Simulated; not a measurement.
## Hf_Al (−1) in a 54-atom cell of AlN (F-43m)

How does the lattice of AlN (F-43m) respond to Hf_Al at charge −1, and which states lie at the filling edge? The model is a cell of 54 host atoms with 1 Al taken out and 1 Hf put in.

Main program and level: unnamed code; plane-wave PAW DFT, r2SCAN and PBEsol; relaxation and single points of a defect supercell at fixed charge in a uniform background.

## (1) The structure

The cell holds 54 atoms: 26 Al, 27 N and 1 Hf. Its edges and angles: a = 9.269 Å, b = 9.269 Å, c = 9.269 Å, α = 60.0°, β = 60.0°, γ = 60.0°. It derives from AlN (space group F-43m). Nearest the centre at fractional (0.333, 0.667, 0.667): Hf35 at 0.00 Å, N34 at 1.89 Å, N30 at 1.89 Å, N18 at 1.89 Å, N36 at 1.89 Å, Al23 at 3.09 Å, Al31 at 3.09 Å, Al5 at 3.09 Å. The cell carries charge −1.

Structure file:

```xyz
54
Lattice="0.0000 6.5542 6.5542 6.5542 0.0000 6.5542 6.5542 6.5542 0.0000" Properties=species:S:1:pos:R:3 pbc="T T T"
Al    0.0000    0.0000    0.0000
N     1.0924    1.0924    1.0924
Al    2.1847    2.1847    0.0000
N     3.2771    3.2771    1.0924
Al    4.3695    4.3695    0.0000
N     5.4618    5.4618    1.0924
Al    2.1847    0.0000    2.1847
N     3.2771    1.0924    3.2771
Al    4.3695    2.1847    2.1847
N     5.4618    3.2771    3.2771
Al    6.5542    4.3695    2.1847
N     7.6466    5.4618    3.2771
Al    4.3695    0.0000    4.3695
N     5.4618    1.0924    5.4618
Al    6.5542    2.1847    4.3695
N     7.6466    3.2771    5.4618
Al    8.7389    4.3695    4.3695
N     9.8313    5.4618    5.4618
Al    0.0000    2.1847    2.1847
N     1.0924    3.2771    3.2771
Al    2.1847    4.3695    2.1847
N     3.2771    5.4618    3.2771
Al    4.3695    6.5542    2.1847
N     5.4618    7.6466    3.2771
Al    2.1847    2.1847    4.3695
N     3.2771    3.2771    5.4618
Al    4.3695    4.3695    4.3695
N     5.4618    5.4618    5.4618
Al    6.5542    6.5542    4.3695
N     7.6466    7.6466    5.4618
Al    4.3695    2.1847    6.5542
N     5.4618    3.2771    7.6466
Al    6.5542    4.3695    6.5542
N     7.6466    5.4618    7.6466
Hf    8.7389    6.5542    6.5542
N     9.8313    7.6466    7.6466
Al    0.0000    4.3695    4.3695
N     1.0924    5.4618    5.4618
Al    2.1847    6.5542    4.3695
N     3.2771    7.6466    5.4618
Al    4.3695    8.7389    4.3695
N     5.4618    9.8313    5.4618
Al    2.1847    4.3695    6.5542
N     3.2771    5.4618    7.6466
Al    4.3695    6.5542    6.5542
N     5.4618    7.6466    7.6466
Al    6.5542    8.7389    6.5542
N     7.6466    9.8313    7.6466
Al    4.3695    4.3695    8.7389
N     5.4618    5.4618    9.8313
Al    6.5542    6.5542    8.7389
N     7.6466    7.6466    9.8313
Al    8.7389    8.7389    8.7389
N     9.8313    9.8313    9.8313
```

Screening for the image-charge correction: ε∞ = 4.64, ε0 = 8.51, computed on the host (DFPT, PBEsol, on the r2SCAN cell), and a cell off the functional's own equilibrium shifts the ionic part.

The cell's shortest repeat is 9.3 Å.

## (2) Relaxation, r2SCAN

Random displacements of about 0.05 Å break the site symmetry at the start, so that the relaxation can reach a distorted minimum if there is one. Forces are taken at one point at (¼, ¼, ¼). The cell holds 1 electron more than the neutral one, with a uniform background that keeps it neutral on the whole.

qm1.relax/input.yaml

```yaml
crystal:
  lattice:
    - [0.0, 6.55418986, 6.55418986]
    - [6.55418986, 0.0, 6.55418986]
    - [6.55418986, 6.55418986, 0.0]
  atoms:
    - { symbol: Al, position: [0.0, 0.0, 0.0] }
    - { symbol: "N", position: [0.08333333, 0.08333333, 0.08333333] }
    - { symbol: Al, position: [0.0, 0.0, 0.33333333] }
    - { symbol: "N", position: [0.08333333, 0.08333333, 0.41666667] }
    - { symbol: Al, position: [0.0, 0.0, 0.66666667] }
    - { symbol: "N", position: [0.08333333, 0.08333333, 0.75] }
    - { symbol: Al, position: [0.0, 0.33333333, 0.0] }
    - { symbol: "N", position: [0.08333333, 0.41666667, 0.08333333] }
    - { symbol: Al, position: [0.0, 0.33333333, 0.33333333] }
    - { symbol: "N", position: [0.08333333, 0.41666667, 0.41666667] }
    - { symbol: Al, position: [0.0, 0.33333333, 0.66666667] }
    - { symbol: "N", position: [0.08333333, 0.41666667, 0.75] }
    - { symbol: Al, position: [0.0, 0.66666667, 0.0] }
    - { symbol: "N", position: [0.08333333, 0.75, 0.08333333] }
    - { symbol: Al, position: [0.0, 0.66666667, 0.33333333] }
    - { symbol: "N", position: [0.08333333, 0.75, 0.41666667] }
    - { symbol: Al, position: [0.0, 0.66666667, 0.66666667] }
    - { symbol: "N", position: [0.08333333, 0.75, 0.75] }
    - { symbol: Al, position: [0.33333333, 0.0, 0.0] }
    - { symbol: "N", position: [0.41666667, 0.08333333, 0.08333333] }
    - { symbol: Al, position: [0.33333333, 0.0, 0.33333333] }
    - { symbol: "N", position: [0.41666667, 0.08333333, 0.41666667] }
    - { symbol: Al, position: [0.33333333, 0.0, 0.66666667] }
    - { symbol: "N", position: [0.41666667, 0.08333333, 0.75] }
    - { symbol: Al, position: [0.33333333, 0.33333333, 0.0] }
    - { symbol: "N", position: [0.41666667, 0.41666667, 0.08333333] }
    - { symbol: Al, position: [0.33333333, 0.33333333, 0.33333333] }
    - { symbol: "N", position: [0.41666667, 0.41666667, 0.41666667] }
    - { symbol: Al, position: [0.33333333, 0.33333333, 0.66666667] }
    - { symbol: "N", position: [0.41666667, 0.41666667, 0.75] }
    - { symbol: Al, position: [0.33333333, 0.66666667, 0.0] }
    - { symbol: "N", position: [0.41666667, 0.75, 0.08333333] }
    - { symbol: Al, position: [0.33333333, 0.66666667, 0.33333333] }
    - { symbol: "N", position: [0.41666667, 0.75, 0.41666667] }
    - { symbol: Hf, position: [0.33333333, 0.66666667, 0.66666667] }
    - { symbol: "N", position: [0.41666667, 0.75, 0.75] }
    - { symbol: Al, position: [0.66666667, 0.0, 0.0] }
    - { symbol: "N", position: [0.75, 0.08333333, 0.08333333] }
    - { symbol: Al, position: [0.66666667, 0.0, 0.33333333] }
    - { symbol: "N", position: [0.75, 0.08333333, 0.41666667] }
    - { symbol: Al, position: [0.66666667, 0.0, 0.66666667] }
    - { symbol: "N", position: [0.75, 0.08333333, 0.75] }
    - { symbol: Al, position: [0.66666667, 0.33333333, 0.0] }
    - { symbol: "N", position: [0.75, 0.41666667, 0.08333333] }
    - { symbol: Al, position: [0.66666667, 0.33333333, 0.33333333] }
    - { symbol: "N", position: [0.75, 0.41666667, 0.41666667] }
    - { symbol: Al, position: [0.66666667, 0.33333333, 0.66666667] }
    - { symbol: "N", position: [0.75, 0.41666667, 0.75] }
    - { symbol: Al, position: [0.66666667, 0.66666667, 0.0] }
    - { symbol: "N", position: [0.75, 0.75, 0.08333333] }
    - { symbol: Al, position: [0.66666667, 0.66666667, 0.33333333] }
    - { symbol: "N", position: [0.75, 0.75, 0.41666667] }
    - { symbol: Al, position: [0.66666667, 0.66666667, 0.66666667] }
    - { symbol: "N", position: [0.75, 0.75, 0.75] }
  host:
    repeats: [3, 3, 3]
    atoms:
      - { symbol: Al, position: [0.0, 0.0, 0.0] }
      - { symbol: "N", position: [0.25, 0.25, 0.25] }
total_charge: -1
basis:
  ecutwfc: 500
  xc_grid: 2
hamiltonian:
  xc: r2scan
  pseudopotentials: { kind: paw, paw: { folder: soft_1 } }
kpoints:
  mp_grid: { grid: [1, 1, 1], shift: [0.25, 0.25, 0.25] }
scf:
  occupations: { method: fixed }
  max_iter: 60
output:
  forces: true
  charged_corrections:
    epsilon: 4.64
    static_epsilon: 8.51
    defect_position: [0.333333, 0.666667, 0.666667]
relax:
  f_tol: 0.02
  max_steps: 80
  random_displacement: { amplitude: 0.05, seed: 5149 }
checkpoint:
  write: "../qm1.relax.run"
  compress: false
  write_wavefunctions: true
  write_every: 100000
```

The run is started by

```console
$ dft run input.yaml --threads 4 --pin off --max-ram 7536MiB --backend cpu --events-out ev --progress --plain --runs-dir out
```

Numbers of over 12 decimals in the logs are rounded to 6 here.

The program printed:

```text
[... repeated set-up lines and file paths are left out, and long positions are rounded to six places ...]
Engine: dft, x86_64-unknown-linux-gnu
Pseudopotentials: kind: paw
Pseudopotential: Al, paw, valence charge 3, recommended cutoff 500 eV (meta_gga), soft_1/Al.paw
Pseudopotential: N, paw, valence charge 5, recommended cutoff 500 eV (meta_gga), soft_1/N.paw
Pseudopotential: Hf, paw, valence charge 26, recommended cutoff 500 eV (meta_gga), soft_1/Hf.paw
Functional definition: r2SCAN
  parameter k0 = 0.174
  parameter k1 = 0.065
  parameter a1 = 4.9479
  exchange = r2scan_x(k0 = k0, k1 = k1, a1 = a1)
  correlation = r2scan_c
Crystal: 54 atoms, lattice volume = 563.102 Å³
Basis set: ecut = 500 eV, 14331 PW (Γ), exchange–correlation on 144×144×144 points (8 copies of the dense FFT grid, shifted against one another)
Bands: 174, of which v1, the nominal top of the filled ones, is band 120 counted from 1 (119 counted from 0)
Symmetry: 1 space group operations
k-points: 1
Non-local potential: Al, projectors of the file, l = 0: 2, l = 1: 2, l = 2: 1
Non-local potential: N, projectors of the file, l = 0: 2, l = 1: 2, l = 2: 1
Non-local potential: Hf, projectors of the file, l = 0: 3, l = 1: 2, l = 2: 2, l = 3: 3
PAW form: soft (Blöchl's): semilocal exchange-correlation on the pseudo side does not see the compensation charge
PAW frozen core: Al, regenerated for the run's functional (the file was generated under x = pbe(κ = 0.804, μ = 0.219515), c = pbe(β = 0.066725))
PAW frozen core: N, regenerated for the run's functional (the file was generated under x = pbe(κ = 0.804, μ = 0.219515), c = pbe(β = 0.066725))
PAW frozen core: Hf, regenerated for the run's functional (the file was generated under x = pbe(κ = 0.804, μ = 0.219515), c = pbe(β = 0.066725))
PAW one-centre angular grid: Al, 302 points (default); XC on 160 Gauss nodes
PAW one-centre angular grid: N, 302 points (default); XC on 160 Gauss nodes
PAW one-centre angular grid: Hf, 974 points (default); XC on 224 Gauss nodes
Initial density: superposition of atomic densities (chi_scale 0.1, normalization cell, long waves kept (reshape's long-wave potential 0.42 eV rms))
Initial wavefunctions: pseudopotential atomic-orbital guess
Functional: x = r2scan, c = r2scan; τ floored in thin density (d = 2e-4 eV/Å³)
SCF iter   1: F=—  HF=-40280.117864 eV  |F-HF|=—  |Δ(HF+E_count)|=         —  Δρ=1.37e-1  dr2=1.74e2  dr2_τ=1.61e1  ethr=3.10e-3  ⟨swp⟩=5.0  Hψ=586  notcnv=0  defer=50
preconditioner: auto → Resta (q_TF=auto, 2.367 Å⁻¹)  ε∞=3.3  [insulator: Δε(μ)=0.118 eV  Ē_g=15.672 eV  n_scr=136 (ndim 8)  ℏωp=23.8 eV  f_vac=0.000  ε∞_Penn≈3.3]
SCF iter   2: F=—  HF=-40239.683434 eV  |F-HF|=—  |Δ(HF+E_count)|=    4.04e1  Δρ=4.76e-2  dr2=9.94e0  dr2_τ=3.98e0  ethr=3.10e-3  ⟨swp⟩=4.0  Hψ=411  notcnv=0  defer=52
SCF iter   3: F=—  HF=-40241.378781 eV  |F-HF|=—  |Δ(HF+E_count)|=    1.70e0  Δρ=2.84e-2  dr2=2.89e0  dr2_τ=2.95e-1  ethr=3.10e-3  ⟨swp⟩=5.0  Hψ=328  notcnv=0  defer=49
SCF iter   4: F=—  HF=-40241.311282 eV  |F-HF|=—  |Δ(HF+E_count)|=   6.75e-2  Δρ=1.32e-2  dr2=6.40e-1  dr2_τ=5.72e-2  ethr=1.20e-3  ⟨swp⟩=2.0  Hψ=311  notcnv=0  defer=47
SCF iter   5: F=—  HF=-40241.357487 eV  |F-HF|=—  |Δ(HF+E_count)|=   4.62e-2  Δρ=2.42e-3  dr2=3.16e-2  dr2_τ=2.95e-3  ethr=2.67e-4  ⟨swp⟩=2.0  Hψ=220  notcnv=0  defer=52
SCF iter   6: F=—  HF=-40241.360638 eV  |F-HF|=—  |Δ(HF+E_count)|=   3.15e-3  Δρ=1.04e-3  dr2=9.44e-3  dr2_τ=5.43e-4  ethr=1.32e-5  ⟨swp⟩=3.0  Hψ=251  notcnv=0  defer=52
SCF iter   7: F=—  HF=-40241.360492 eV  |F-HF|=—  |Δ(HF+E_count)|=   1.45e-4  Δρ=3.93e-4  dr2=1.46e-3  dr2_τ=7.45e-5  ethr=3.93e-6  ⟨swp⟩=2.0  Hψ=296  notcnv=0  defer=52
SCF iter   8: F=—  HF=-40241.360680 eV  |F-HF|=—  |Δ(HF+E_count)|=   1.88e-4  Δρ=1.66e-4  dr2=1.70e-4  dr2_τ=1.23e-5  ethr=6.10e-7  ⟨swp⟩=2.0  Hψ=249  notcnv=0  defer=52
SCF iter   9: F=—  HF=-40241.360764 eV  |F-HF|=—  |Δ(HF+E_count)|=   8.35e-5  Δρ=7.84e-5  dr2=5.10e-5  dr2_τ=3.63e-6  ethr=7.07e-8  ⟨swp⟩=2.0  Hψ=249  notcnv=0  defer=52
SCF iter  10: F=-40241.360761 eV  HF=-40241.360762 eV  |F-HF|=1.52e-6  |Δ(HF+E_count)|=   1.76e-6  Δρ=2.43e-5  dr2=6.29e-6  dr2_τ=2.62e-7  ethr=4.17e-9  ⟨swp⟩=3.0  Hψ=517  notcnv=0
SCF 1 converged in 10 iterations: F = -40241.360761 eV  dr2 = 6.29e-6
  greatest PAW one-centre occupation: 0.998 electrons in one spin orbital (limit 2), on the Hf atom at site 34 (counted from 0), in its partial waves of l = 3
relax step   1: F+E_penalty+E_count = -40241.36076068 eV  Δ(F+E_penalty+E_count) = +0.000e0 eV  max|allowed force component| = 4.080e0 eV/Å  Δτ_max = 0.0000 Å  (10 SCF iters, dr2 threshold 1.00e-5 eV, accepted)
[... the SCF cycles and remarks between the steps are left out from here to the last step ...]
relax step   2: F+E_penalty+E_count = -40243.67328659 eV  Δ(F+E_penalty+E_count) = -2.313e0 eV  max|allowed force component| = 1.520e0 eV/Å  Δτ_max = 0.1627 Å  (7 SCF iters, dr2 threshold 1.00e-4 eV, accepted)
relax step   3: F+E_penalty+E_count = -40244.39014515 eV  Δ(F+E_penalty+E_count) = -7.169e-1 eV  max|allowed force component| = 1.450e0 eV/Å  Δτ_max = 0.2000 Å  (8 SCF iters, dr2 threshold 1.00e-4 eV, accepted)
relax step   4: F+E_penalty+E_count = -40244.67061395 eV  Δ(F+E_penalty+E_count) = -2.805e-1 eV  max|allowed force component| = 4.642e-1 eV/Å  Δτ_max = 0.0696 Å  (6 SCF iters, dr2 threshold 1.00e-4 eV, accepted)
relax step   5: F+E_penalty+E_count = -40244.65131890 eV  Δ(F+E_penalty+E_count) = +1.930e-2 eV  max|allowed force component| = 9.052e-1 eV/Å  Δτ_max = 0.0859 Å  (6 SCF iters, dr2 threshold 2.21e-5 eV, rejected (line search))
relax step   6: F+E_penalty+E_count = -40244.72803973 eV  Δ(F+E_penalty+E_count) = -5.743e-2 eV  max|allowed force component| = 4.800e-1 eV/Å  Δτ_max = 0.0317 Å  (9 SCF iters, accepted)
relax step   7: F+E_penalty+E_count = -40244.74234774 eV  Δ(F+E_penalty+E_count) = -1.431e-2 eV  max|allowed force component| = 2.073e-1 eV/Å  Δτ_max = 0.0322 Å  (6 SCF iters, dr2 threshold 2.36e-5 eV, accepted)
relax step   8: F+E_penalty+E_count = -40244.75451553 eV  Δ(F+E_penalty+E_count) = -1.217e-2 eV  max|allowed force component| = 1.557e-1 eV/Å  Δτ_max = 0.0146 Å  (6 SCF iters, dr2 threshold 8.01e-6 eV, accepted)
relax step   9: F+E_penalty+E_count = -40244.77624013 eV  Δ(F+E_penalty+E_count) = -2.172e-2 eV  max|allowed force component| = 2.853e-1 eV/Å  Δτ_max = 0.0277 Å  (7 SCF iters, dr2 threshold 4.52e-6 eV, accepted)
relax step  10: F+E_penalty+E_count = -40244.80899015 eV  Δ(F+E_penalty+E_count) = -3.275e-2 eV  max|allowed force component| = 4.711e-1 eV/Å  Δτ_max = 0.0265 Å  (6 SCF iters, dr2 threshold 4.59e-5 eV, accepted)
relax step  11: F+E_penalty+E_count = -40243.43376428 eV  Δ(F+E_penalty+E_count) = +1.375e0 eV  max|allowed force component| = 2.885e0 eV/Å  Δτ_max = 0.1986 Å  (7 SCF iters, dr2 threshold 1.00e-4 eV, rejected (line search))
relax step  12: F+E_penalty+E_count = -40244.77854906 eV  Δ(F+E_penalty+E_count) = +3.044e-2 eV  max|allowed force component| = 8.495e-1 eV/Å  Δτ_max = 0.0971 Å  (9 SCF iters, rejected (line search))
relax step  13: F+E_penalty+E_count = -40244.85775488 eV  Δ(F+E_penalty+E_count) = -4.876e-2 eV  max|allowed force component| = 2.261e-1 eV/Å  Δτ_max = 0.0478 Å  (8 SCF iters, accepted)
relax step  14: F+E_penalty+E_count = -40244.88413956 eV  Δ(F+E_penalty+E_count) = -2.638e-2 eV  max|allowed force component| = 2.948e-1 eV/Å  Δτ_max = 0.1000 Å  (6 SCF iters, dr2 threshold 1.18e-5 eV, accepted)
relax step  15: F+E_penalty+E_count = -40244.89934755 eV  Δ(F+E_penalty+E_count) = -1.521e-2 eV  max|allowed force component| = 8.325e-2 eV/Å  Δτ_max = 0.0348 Å  (5 SCF iters, dr2 threshold 2.00e-5 eV, accepted)
relax step  16: F+E_penalty+E_count = -40244.90329617 eV  Δ(F+E_penalty+E_count) = -3.949e-3 eV  max|allowed force component| = 4.240e-2 eV/Å  Δτ_max = 0.0198 Å  (6 SCF iters, dr2 threshold 5.53e-7 eV, accepted)
relax step  17: F+E_penalty+E_count = -40244.90421599 eV  Δ(F+E_penalty+E_count) = -9.198e-4 eV  max|allowed force component| = 2.986e-2 eV/Å  Δτ_max = 0.0134 Å  (8 SCF iters, accepted)
SCF iter   1: F=—  HF=-40244.904564 eV  |F-HF|=—  |Δ(HF+E_count)|=         —  Δρ=3.29e-4  dr2=4.82e-4  dr2_τ=1.10e-3  ethr=2.29e-6  ⟨swp⟩=4.0  Hψ=346  notcnv=0  defer=52
SCF iter   2: F=—  HF=-40244.904675 eV  |F-HF|=—  |Δ(HF+E_count)|=   1.11e-4  Δρ=1.25e-4  dr2=6.27e-5  dr2_τ=3.81e-6  ethr=2.01e-7  ⟨swp⟩=2.0  Hψ=304  notcnv=0  defer=51
SCF iter   3: F=—  HF=-40244.904415 eV  |F-HF|=—  |Δ(HF+E_count)|=   2.60e-4  Δρ=4.11e-5  dr2=5.57e-6  dr2_τ=3.60e-7  ethr=2.61e-8  ⟨swp⟩=2.0  Hψ=250  notcnv=0  defer=50
SCF iter   4: F=—  HF=-40244.904417 eV  |F-HF|=—  |Δ(HF+E_count)|=   2.43e-6  Δρ=1.70e-5  dr2=1.60e-6  dr2_τ=2.72e-7  ethr=2.32e-9  ⟨swp⟩=2.0  Hψ=248  notcnv=0  defer=51
SCF iter   5: F=—  HF=-40244.904417 eV  |F-HF|=—  |Δ(HF+E_count)|=   5.04e-7  Δρ=4.00e-6  dr2=7.58e-8  dr2_τ=1.08e-8  ethr=4.17e-11  ⟨swp⟩=3.0  Hψ=634  notcnv=0
SCF iter   6: F=-40244.904417 eV  HF=-40244.904417 eV  |F-HF|=6.52e-9  |Δ(HF+E_count)|=   2.92e-8  Δρ=2.19e-6  dr2=1.83e-8  dr2_τ=1.45e-9  ethr=3.16e-11  ⟨swp⟩=4.0  Hψ=506  notcnv=0
SCF 18 converged in 6 iterations: F = -40244.904417 eV  dr2 = 1.83e-8
relax step  18: F+E_penalty+E_count = -40244.90441695 eV  Δ(F+E_penalty+E_count) = -2.010e-4 eV  max|allowed force component| = 1.348e-2 eV/Å  Δτ_max = 0.0028 Å  (6 SCF iters, accepted)
NSCF: frozen V_eff on 1 k-points
the band table was solved once a step of the walk had ended and its energy, with any forces and stress, was formed, with the checks that follow a solve (957 applications of the Hamiltonian). They found nothing against the state; [...]
iter 1 solved again at ethr=7.63e-12 eV; its pass at ethr=3.10e-3 eV (dr2=1.83e-8 eV) is discarded
SCF iter   1: F=—  HF=-40244.904417 eV  |F-HF|=—  |Δ(HF+E_count)|=         —  Δρ=2.19e-6  dr2=1.83e-8  dr2_τ=1.45e-9  ethr=7.63e-12  ⟨swp⟩=1.0  Hψ=487  notcnv=0
SCF iter   2: F=-40244.904417 eV  HF=-40244.904417 eV  |F-HF|=3.18e-9  |Δ(HF+E_count)|=   6.77e-9  Δρ=1.37e-6  dr2=6.80e-9  dr2_τ=3.62e-10  ethr=7.63e-12  ⟨swp⟩=3.0  Hψ=418  notcnv=0
SCF 19 converged in 2 iterations: F = -40244.904417 eV  dr2 = 6.80e-9
NSCF: frozen V_eff on 1 k-points
the band table was solved once a step of the walk had ended and its energy, with any forces and stress, was formed, with the checks that follow a solve (661 applications of the Hamiltonian). They found nothing against the state; [...]
SCF converged after 2 iterations
Free energy (F): -40244.904417 eV
Harris-Foulkes:  -40244.904417 eV  (|F-HF|=3.18e-9)
Internal energy: -40244.904417 eV  (E = F + TS)
E sigma→0 (E₀):  -40244.904417 eV
Fermi energy:    11.000954 eV
--- Per-component energies (eV) ---
  E_band       = 180.898004
  E_kinetic    = 4684.760220
  E_local      = -15822.573543  (includes V_loc(G=0)·N_el)
  E_nonlocal   = 1230.498631
  E_hartree    = 7046.939656
  E_xc         = -2831.250480
  E_vxc        = -3451.992696  (∫ρ·V_xc dr)
  E_paw        = -23587.708347  (= ΣΔE_a)
  E_vpaw       = -736.919200  (= ΣTr[D̂ρ^β])
  E_aug_tail   = 0.000013  (compensation charges beyond the density's cutoff)
  E_vtau       = 183.246107  (kinetic-family band-sum trace: ∫τ·v_τ [+ j·A + Jᵃ·Aᵃ] dr)
  E_ewald      = -10963.531062
  E_core_change = -2.039506  (= ΣΔE_core)
  E_smearing   = -0.000000  (= −TS)
  E_closure    = -0.000000  (closes the sum)
  E_deformation_potential = -17.769114  (in the stress; not in F)
  Σ components = -40244.904417   (vs F -40244.904417, Δ=0.00e0)
--- Forces (eV/Å), atoms counted from 1 ---
  atom   1  Al    -0.00155352    -0.00122815     0.00144376
  atom   2  N      0.00080414    -0.00081922     0.00026943
  [... 2 atoms left out ...]
  atom   5  Al    -0.00434073    -0.00188062     0.00204470
  [... 7 atoms left out ...]
  atom  13  Al    -0.00275741    -0.00525759    -0.00454619
  [... 4 atoms left out ...]
  atom  18  N     -0.00275168    -0.00028555    -0.00658090
  [... 4 atoms left out ...]
  atom  23  Al    -0.00007924    -0.00551930     0.00471977
  [... 6 atoms left out ...]
  atom  30  N     -0.00229218     0.00337942    -0.00168106
  atom  31  Al     0.00633175     0.00902159     0.00419116
  [... 2 atoms left out ...]
  atom  34  N     -0.00192659     0.00017991    -0.00617829
  atom  35  Hf    -0.01059690    -0.01335247     0.00869439
  atom  36  N      0.00149413     0.01173358     0.00030629
  [... 16 atoms left out ...]
  atom  53  Al    -0.00153844     0.00028939     0.00117103
  [... 1 atom left out ...]
  max |Σ_I F_I| component: 9.49e-3 eV/Å
--- Charged-cell corrections in eV (Makov–Payne, q = -1.000 e, ε = 8.510) ---
  F (periodic)     = -40244.904417  (uncorrected; the corrections below are reported, never added to it)
  E_corr1          = +0.295917  (monopole, q²α_M/2εL)
  F Makov-Payne    = -40244.608500  (F + E_corr1; no measured alignment; for a localised charge, not one spread in a band: unchecked)
  no potential alignment in this run, which stands beside a crystal: run the host's input off dft write-host-input, and read the two finished runs by dft place-levels (neither reads a slab, a wire or a sheet, whose cell leaves a vacuum)
--- Band table (eV) ---
  k-point 0: bands = ["-53.6295", "-22.0114", "-22.0111", "-21.6413", [... 166 left out ...] "18.6428", "18.7161", "18.8112", "18.9726"]
--- Relaxed structure (18 steps of the walk, 15 accepted, 0 SCFs on fresh bases) ---
  F+E_penalty+E_count = -40244.90441695 eV   max|allowed force component| = 1.348e-2 eV/Å
  atoms:
    - { symbol: Al, position: [-0.001943, 0.000109, 0.002869] }
    - { symbol: N, position: [0.083911, 0.083761, 0.082244] }
    [... 2 atoms left out ...]
    - { symbol: Al, position: [-0.005006, 0.006378, 0.664121] }
    [... 7 atoms left out ...]
    - { symbol: Al, position: [0.021932, 0.657735, -0.004394] }
    [... 4 atoms left out ...]
    - { symbol: N, position: [0.061350, 0.763891, 0.746804] }
    [... 4 atoms left out ...]
    - { symbol: Al, position: [0.333716, 0.005576, 0.664793] }
    [... 6 atoms left out ...]
    - { symbol: N, position: [0.429869, 0.395355, 0.746777] }
    - { symbol: Al, position: [0.323362, 0.657342, -0.003095] }
    [... 2 atoms left out ...]
    - { symbol: N, position: [0.422415, 0.756345, 0.395484] }
    - { symbol: Hf, position: [0.327917, 0.661934, 0.682714] }
    - { symbol: N, position: [0.428220, 0.762259, 0.746971] }
    [... 16 atoms left out ...]
    - { symbol: Al, position: [0.671595, 0.667700, 0.664792] }
    [... 1 atom left out ...]
```

Elapsed: 2.9 min, on 4 threads of Intel Xeon Platinum 8259CL at 2.50GHz (Skylake/Cascade Lake), shared host; peak memory 1.3 GiB; 10 min of CPU time.

(Continued in part 2 of 2.)

[Logs are printed without paths, hosts, clocks, repeated set-up lines and the standing remarks that a program may print on its own settings, such as how far it seeks lower states.]

[Hosts, paths, dates, database ids (printed as entryN), source tags and the programs' standing remarks are cut or masked in the printed files.]

[A defect's name tells the site on which it was built; relaxed atoms can leave that site.]

[For some hosts the program warned that the k-mesh of the response run may be too coarse for force constants and the static dielectric constant; such warnings are not shown here.]
